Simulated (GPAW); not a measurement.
# Cost against accuracy in the optics of BaTiO3

How far do the settings move the optical read-outs of BaTiO3?

Main program and level: GPAW 26.7.0; DFT, PBE, plane-wave PAW (GPAW data sets), scalar-relativistic, RPA, optical limit.

## Step 1: Starting point

It takes space group Pm-3m (No. 221, cubic). The conventional cell has a = 4.006 Å, b = 4.006 Å, c = 4.006 Å, α = 90.00°, β = 90.00°, γ = 90.00°. Ba has 12 O at 2.83 Å nearest. Nearest to Ti lie 6 O at 2.00 Å. Nearest to O lie 2 Ti at 2.00 Å and 4 Ba at 2.83 Å. Farther neighbours and most contacts between anions are not listed.

Structure file:

```xyz
5
Lattice="4.0060 0.0000 0.0000 0.0000 4.0060 0.0000 0.0000 0.0000 4.0060" Properties=species:S:1:pos:R:3 pbc="T T T"
Ba    2.0030    2.0030    2.0030
Ti    0.0000    0.0000    0.0000
O     0.0000    0.0000    2.0030
O     0.0000    2.0030    0.0000
O     2.0030    0.0000    0.0000
```

## Step 2: Bands for the response

The response needs many more empty bands than the density does.

This step: DFT, PBE, plane-wave PAW (GPAW data sets), scalar-relativistic, bands at fixed density (GPAW 26.7.0).

Contents of nscf.py:

```python
from ase.dft.bandgap import bandgap
from gpaw import GPAW, FermiDirac

calc = GPAW('gs.gpw').fixed_density(kpts={'size': (8, 8, 8), 'gamma': True}, nbands=62, convergence={'bands': 56},
                                    occupations=FermiDirac(0.001), txt='nscf.txt')
print('gap (eV)', bandgap(calc, output=None)[0])
print('direct gap (eV)', bandgap(calc, direct=True, output=None)[0])
print('top band over the Fermi level (eV)', min(calc.get_eigenvalues(kpt=k)[55] for k in range(len(calc.get_ibz_k_points()))) - calc.get_fermi_level())
calc.write('full.gpw', mode='all')
```

Command:

```console
$ OMP_NUM_THREADS=1 python nscf.py
```

Numbers of over 12 decimals in the logs are rounded to 6 here.

What it wrote:

```text
Diagonalizing LCAO Hamiltonian
Converting LCAO to pw mode
convergence criteria:
- Maximum integral of absolute [eigenst]ate change: 4e-08 eV^2 / valence electron
maximum number of iterations: 150

SCF iterations
|iter     |      energy | eigst |  dens |
|iter:   1||             | +3.40 |       |
|iter:   2||             | +2.20 |       |
|iter:   3||             | +1.00 |       |
[...]
|iter:  11||             | -6.45 |       |
|iter:  12||             | -7.13 |       |
|iter:  13||             | -7.51c|       |
SCF steps: 13
  __  _  _
 | _ |_)|_||  |
 |__||  | ||/\| - 26.7.0

Versions:
  Python: 3.12.14
  ASE:    3.29.0
  Numpy:  2.5.5
  Scipy:  1.18.1
  Libxc:  7.0.0

Input parameters:
  mode=PW(ecut=550.0),
  convergence={'bands': 56},
  gpts=array([24, 24, 24]),
  kpts=MonkhorstPack(size=(8, 8, 8), gamma=True),
  maxiter=150,
  nbands=62,
  occupations=Occupations(name='fermi-dirac', width=0.001, fixmagmom=False),
  parallel={},
  xc=XC(name='PBE')

--- standard output ---
gap (eV) 1.777606
direct gap (eV) 1.907782
top band over the Fermi level (eV) 29.430534
```

Run time: 79 s. Hardware: 1 thread of Arm Neoverse V2, shared host; peak memory 0.26 GiB.

This step gave:

```
gap on the k-mesh      : 1.778 eV
direct gap on the mesh : 1.908 eV
```

## Step 3: Dielectric function, RPA

Local fields let the induced charge screen the field inside the cell, which as a rule lowers ε, most along directions where the density is uneven.

This step: DFT, PBE, plane-wave PAW (GPAW data sets), scalar-relativistic, RPA, optical limit (GPAW 26.7.0).

Contents of df.py:

```python
from gpaw.response.df import DielectricFunction

df = DielectricFunction('full.gpw', frequencies={'type': 'nonlinear', 'domega0': 0.03, 'omega2': 8},
                        ecut=70,
                        eta=0.12,
                        nbands=56,
                        txt='df.txt')
for direction in ['x']:
    df.get_dielectric_function(xc='RPA', direction=direction, filename=f'df_{direction}.csv')
```

Command:

```console
$ OMP_NUM_THREADS=1 python df.py
```

What it wrote:

```text
Using integrator: PointIntegrator
NonLinearFrequencyDescriptor(from 0.000 to 90.926 eV, 532 points)
Nonperiodic BCs:  [False False False]
Using integrator: PointIntegrator
NonLinearFrequencyDescriptor(from 0.000 to 90.926 eV, 532 points)
Nonperiodic BCs:  [False False False]

Calculating chi0 body with:
    Ground state adapter containing:
    Number of spins: 1
    Number of kpoints: 512
    Number of irreducible kpoints: 35
    Number of completely occupied states: 20
    Number of partially occupied states: 20

    Linear response parametrization:
    q_c: [0.0, 0.0, 0.0]
[...]
Calculating chi0 optical extensions with:
    Ground state adapter containing:
    Number of spins: 1
    Number of kpoints: 512
    Number of irreducible kpoints: 35
    Number of completely occupied states: 20
    Number of partially occupied states: 20

    Linear response parametrization:
    Number of frequency points: 532
    Planewave cutoff: 70.0
    Number of bands: 56
    Number of planewaves: 81
    Broadening (eta): 0.12
Integrating chi0 head and wings.

Symmetries of q_c:
    Direct symmetries (Uq -> q): 48
    Indirect symmetries (TUq -> q): 0
In total 48 allowed symmetries.

35 groups of equivalent kpoints. 93.1640625% reduction.

Integral kind: spectral function wings
```

Run time: 16 s. Hardware: 1 thread; peak memory 0.46 GiB.

Numbers from this step:

* electronic dielectric constant ε∞, mean over x, y and z (by symmetry where fewer were run): 6.073
* main peak of Im epsilon, first axis: 3.999 eV

The Im ε, E ∥ x has structure finer than the step of the table below, so its rows give means over 0.5 eV, whole bins alone (the curve runs from 0 to 14.0 eV). Peaks (eV: height): 3.34: 5.36, 3.98: 7.46, 7.21: 4.71, 8.39: 4.65.

Values under the direct gap are tails of Lorentzian lines. Im ε, E ∥ x against photon energy; means over each step:

photon energy (eV), Im ε, E ∥ x and a bar:
```
      0.5       0.03 
      1.0       0.07 
      1.5       0.17 #
      2.0       0.66 ###
      2.5       1.82 ########
      3.0       3.43 ##############
      3.5       4.83 ####################
      4.0       7.08 ##############################
      4.5       5.59 ########################
      5.0       3.69 ################
      5.5       2.69 ###########
      6.0       3.02 #############
      6.5       3.27 ##############
      7.0       4.47 ###################
      7.5       4.01 #################
      8.0       3.50 ###############
      8.5       4.47 ###################
      9.0       4.49 ###################
      9.5       3.79 ################
     10.0       3.71 ################
     10.5       3.51 ###############
     11.0       2.59 ###########
     11.5       2.39 ##########
     12.0       1.79 ########
     12.5       1.25 #####
     13.0       0.88 ####
     13.5       0.71 ###
```

## Step 4: Scissors of 2 eV

The gap is opened by hand; the transitions move up and the static response falls.

Edit df.py of step 3 so:

```diff
@@ -6,2 +6,3 @@
                         nbands=56,
+                        eshift=2,
                         txt='df.txt')
```

Command:

```console
$ OMP_NUM_THREADS=1 python df.py
```

What it wrote:

```text
Using integrator: PointIntegrator
NonLinearFrequencyDescriptor(from 0.000 to 90.926 eV, 532 points)
Nonperiodic BCs:  [False False False]
Using integrator: PointIntegrator
NonLinearFrequencyDescriptor(from 0.000 to 90.926 eV, 532 points)
Nonperiodic BCs:  [False False False]

Calculating chi0 body with:
    Ground state adapter containing:
    Number of spins: 1
    Number of kpoints: 512
    Number of irreducible kpoints: 35
    Number of completely occupied states: 20
    Number of partially occupied states: 20

    Linear response parametrization:
    q_c: [0.0, 0.0, 0.0]
[...]
Calculating chi0 optical extensions with:
    Ground state adapter containing:
    Number of spins: 1
    Number of kpoints: 512
    Number of irreducible kpoints: 35
    Number of completely occupied states: 20
    Number of partially occupied states: 20

    Linear response parametrization:
    Number of frequency points: 532
    Planewave cutoff: 70.0
    Number of bands: 56
    Number of planewaves: 81
    Broadening (eta): 0.12
Integrating chi0 head and wings.

Symmetries of q_c:
    Direct symmetries (Uq -> q): 48
    Indirect symmetries (TUq -> q): 0
In total 48 allowed symmetries.

35 groups of equivalent kpoints. 93.1640625% reduction.

Integral kind: spectral function wings
```

Run time: 16 s. Hardware: 1 thread; peak memory 0.46 GiB.

Numbers from this step:

| Property | Result |
| --- | --- |
| electronic dielectric constant ε∞, mean over x, y and z (by symmetry where fewer were run) | 4.783 |
| main peak of Im epsilon, first axis | 6.004 eV |

The Im ε has structure finer than the step of the table below, so its rows give means over 0.5 eV, whole bins alone (the curve runs from 0 to 14.0 eV). Peaks (eV: height): base run 3.34: 5.36, 3.98: 7.46, 7.21: 4.71, 8.39: 4.65; scissors of 2 eV 5.32: 5.36, 6.02: 7.48, 9.22: 4.71, 10.38: 4.68.

The runs together. The Im ε by photon energy; means over each step:

```
photon energy (eV)  base run  scissors of 2 eV
               0.5    0.0299           0.00807
               1.0    0.0708            0.0169
               1.5     0.167            0.0273
               2.0     0.664            0.0410
               2.5      1.82            0.0609
               3.0      3.43            0.0953
               3.5      4.83             0.187
               4.0      7.08             0.683
               4.5      5.59              1.84
               5.0      3.69              3.45
               5.5      2.69              4.86
               6.0      3.02              7.11
               6.5      3.27              5.63
               7.0      4.47              3.72
               7.5      4.01              2.72
               8.0      3.50              3.02
               8.5      4.47              3.28
               9.0      4.49              4.47
               9.5      3.79              4.02
              10.0      3.71              3.51
              10.5      3.51              4.48
              11.0      2.59              4.50
              11.5      2.39              3.80
              12.0      1.79              3.72
              12.5      1.25              3.52
              13.0     0.884              2.60
              13.5     0.715              2.40
```

ε∞ goes from 6.07 to 4.78 and the main peak goes from 4.00 to 6.00 eV, at about the same cost with the bands' step included (this step alone took 16 s, against 16 s).

## Step 5: Scissors of 3 eV

Edit df.py of step 4 so:

```diff
@@ -6,3 +6,3 @@
                         nbands=56,
-                        eshift=2,
+                        eshift=3,
                         txt='df.txt')
```

Command:

```console
$ OMP_NUM_THREADS=1 python df.py
```

What it wrote:

```text
Using integrator: PointIntegrator
NonLinearFrequencyDescriptor(from 0.000 to 90.926 eV, 532 points)
Nonperiodic BCs:  [False False False]
Using integrator: PointIntegrator
NonLinearFrequencyDescriptor(from 0.000 to 90.926 eV, 532 points)
Nonperiodic BCs:  [False False False]

Calculating chi0 body with:
    Ground state adapter containing:
    Number of spins: 1
    Number of kpoints: 512
    Number of irreducible kpoints: 35
    Number of completely occupied states: 20
    Number of partially occupied states: 20

    Linear response parametrization:
    q_c: [0.0, 0.0, 0.0]
[...]
Calculating chi0 optical extensions with:
    Ground state adapter containing:
    Number of spins: 1
    Number of kpoints: 512
    Number of irreducible kpoints: 35
    Number of completely occupied states: 20
    Number of partially occupied states: 20

    Linear response parametrization:
    Number of frequency points: 532
    Planewave cutoff: 70.0
    Number of bands: 56
    Number of planewaves: 81
    Broadening (eta): 0.12
Integrating chi0 head and wings.

Symmetries of q_c:
    Direct symmetries (Uq -> q): 48
    Indirect symmetries (TUq -> q): 0
In total 48 allowed symmetries.

35 groups of equivalent kpoints. 93.1640625% reduction.

Integral kind: spectral function wings
```

The job ended after 16 s (1 thread; peak memory 0.46 GiB).

Numbers from this step:

```
electronic dielectric constant ε∞, mean over x, y and z (by symmetry where fewer were run) : 4.388
main peak of Im epsilon, first axis                                                        : 7.006 eV
```

The Im ε has structure finer than the step of the table below, so its rows give means over 0.5 eV, whole bins alone (the curve runs from 0 to 14.0 eV). Peaks (eV: height): base run 3.34: 5.36, 3.98: 7.46, 7.21: 4.71, 8.39: 4.65; scissors of 3 eV 6.33: 5.38, 6.99: 7.51, 10.17: 4.69, 11.40: 4.64.

The runs together. Im ε against photon energy; means over each step:

```
photon energy (eV)  base run  scissors of 3 eV
               0.5    0.0299           0.00517
               1.0    0.0708            0.0107
               1.5     0.167            0.0168
               2.0     0.664            0.0242
               2.5      1.82            0.0335
               3.0      3.43            0.0462
               3.5      4.83            0.0655
               4.0      7.08            0.0993
               4.5      5.59             0.191
               5.0      3.69             0.688
               5.5      2.69              1.84
               6.0      3.02              3.46
               6.5      3.27              4.87
               7.0      4.47              7.12
               7.5      4.01              5.64
               8.0      3.50              3.73
               8.5      4.47              2.72
               9.0      4.49              3.03
               9.5      3.79              3.29
              10.0      3.71              4.48
              10.5      3.51              4.02
              11.0      2.59              3.51
              11.5      2.39              4.48
              12.0      1.79              4.49
              12.5      1.25              3.80
              13.0     0.884              3.72
              13.5     0.715              3.52
```

ε∞ goes from 6.07 to 4.39 and the main peak goes from 4.00 to 7.01 eV, at about the same cost with the bands' step included (this step alone took 16 s, against 16 s).

## Step 6: ALDA kernel

ALDA on top of RPA lets exchange and correlation respond too.

This step: DFT, PBE, plane-wave PAW (GPAW data sets), scalar-relativistic, linear-response TDDFT with the ALDA kernel, optical limit (GPAW 26.7.0).

Contents of df.py:

```python
from gpaw.response.df import DielectricFunction

df = DielectricFunction('full.gpw', frequencies={'type': 'nonlinear', 'domega0': 0.03, 'omega2': 8},
                        ecut=70,
                        eta=0.12,
                        nbands=56,
                        txt='df.txt')
for direction in ['x']:
    df.get_dielectric_function(xc='ALDA', direction=direction, filename=f'df_{direction}.csv')
```

Command:

```console
$ OMP_NUM_THREADS=1 python df.py
```

What it wrote:

```text
Using integrator: PointIntegrator
NonLinearFrequencyDescriptor(from 0.000 to 90.926 eV, 532 points)
Nonperiodic BCs:  [False False False]
Using integrator: PointIntegrator
NonLinearFrequencyDescriptor(from 0.000 to 90.926 eV, 532 points)
Nonperiodic BCs:  [False False False]

Calculating chi0 body with:
    Ground state adapter containing:
    Number of spins: 1
    Number of kpoints: 512
    Number of irreducible kpoints: 35
    Number of completely occupied states: 20
    Number of partially occupied states: 20

    Linear response parametrization:
    q_c: [0.0, 0.0, 0.0]
[...]
Calculating chi0 optical extensions with:
    Ground state adapter containing:
    Number of spins: 1
    Number of kpoints: 512
    Number of irreducible kpoints: 35
    Number of completely occupied states: 20
    Number of partially occupied states: 20

    Linear response parametrization:
    Number of frequency points: 532
    Planewave cutoff: 70.0
    Number of bands: 56
    Number of planewaves: 81
    Broadening (eta): 0.12
Integrating chi0 head and wings.

Symmetries of q_c:
    Direct symmetries (Uq -> q): 48
    Indirect symmetries (TUq -> q): 0
In total 48 allowed symmetries.

35 groups of equivalent kpoints. 93.1640625% reduction.

Integral kind: spectral function wings
```

Elapsed: 20 s, on 1 thread; peak memory 1.2 GiB.

Read-outs, printed or worked out from the files:

- electronic dielectric constant ε∞, mean over x, y and z (by symmetry where fewer were run): 6.175
- main peak of Im epsilon, first axis: 3.996 eV

The Im ε has structure finer than the step of the table below, so its rows give means over 0.25 eV, whole bins alone (the curve runs from 0 to 14.0 eV). Peaks (eV: height): base run 3.343: 5.36, 3.980: 7.46, 7.210: 4.71, 8.392: 4.65; ALDA kernel 3.343: 5.48, 3.980: 7.67, 7.210: 4.78, 8.392: 4.80.

The runs together. Im ε against photon energy; means over each step:

```
photon energy (eV)  base run  ALDA kernel
              0.25    0.0143       0.0146
              0.50    0.0296       0.0302
              0.75    0.0473       0.0483
              1.00    0.0697       0.0711
              1.25     0.101        0.103
              1.50     0.156        0.159
              1.75     0.315        0.321
              2.00     0.706        0.718
              2.25      1.02         1.04
              2.50      1.80         1.84
              2.75      2.60         2.66
              3.00      3.36         3.43
              3.25      4.74         4.85
              3.50      4.52         4.64
              3.75      5.77         5.96
              4.00      7.31         7.52
              4.25      7.04         7.18
              4.50      5.64         5.68
              4.75      4.10         4.14
              5.00      3.86         3.87
              5.25      2.92         2.92
              5.50      2.64         2.63
              5.75      2.95         2.96
              6.00      2.97         2.99
              6.25      2.97         2.99
              6.50      3.03         3.09
              6.75      4.25         4.35
              7.00      4.38         4.45
              7.25      4.57         4.65
              7.50      3.88         3.97
              7.75      3.76         3.84
              8.00      3.30         3.42
              8.25      4.05         4.25
              8.50      4.52         4.64
              8.75      4.44         4.50
              9.00      4.57         4.61
              9.25      4.12         4.12
              9.50      3.71         3.75
              9.75      3.92         3.98
             10.00      3.77         3.79
             10.25      3.41         3.44
             10.50      3.77         3.73
             10.75      2.82         2.76
             11.00      2.53         2.51
             11.25      2.61         2.56
             11.50      2.34         2.26
             11.75      2.19         2.09
             12.00      1.78         1.71
             12.25      1.48         1.42
             12.50      1.25         1.22
             12.75      1.01        0.994
             13.00     0.871        0.870
             13.25     0.818        0.828
             13.50     0.700        0.716
             13.75     0.705        0.731
```

ε∞ goes from 6.07 to 6.17 and the main peak stays at 4.00 eV, at about the same cost with the bands' step included (this step alone took 20 s, against 16 s).

(Continued in part 2 of 2.)

[Machine, clock and banner lines and Python warnings are left out of the logs.]

[Logs are printed without paths, hosts, clocks, repeated set-up lines and the standing remarks that a program may print on its own settings, such as how far it seeks lower states.]

[Hosts, paths, dates, database ids (printed as entryN), source tags and the programs' standing remarks are cut or masked in the printed files.]
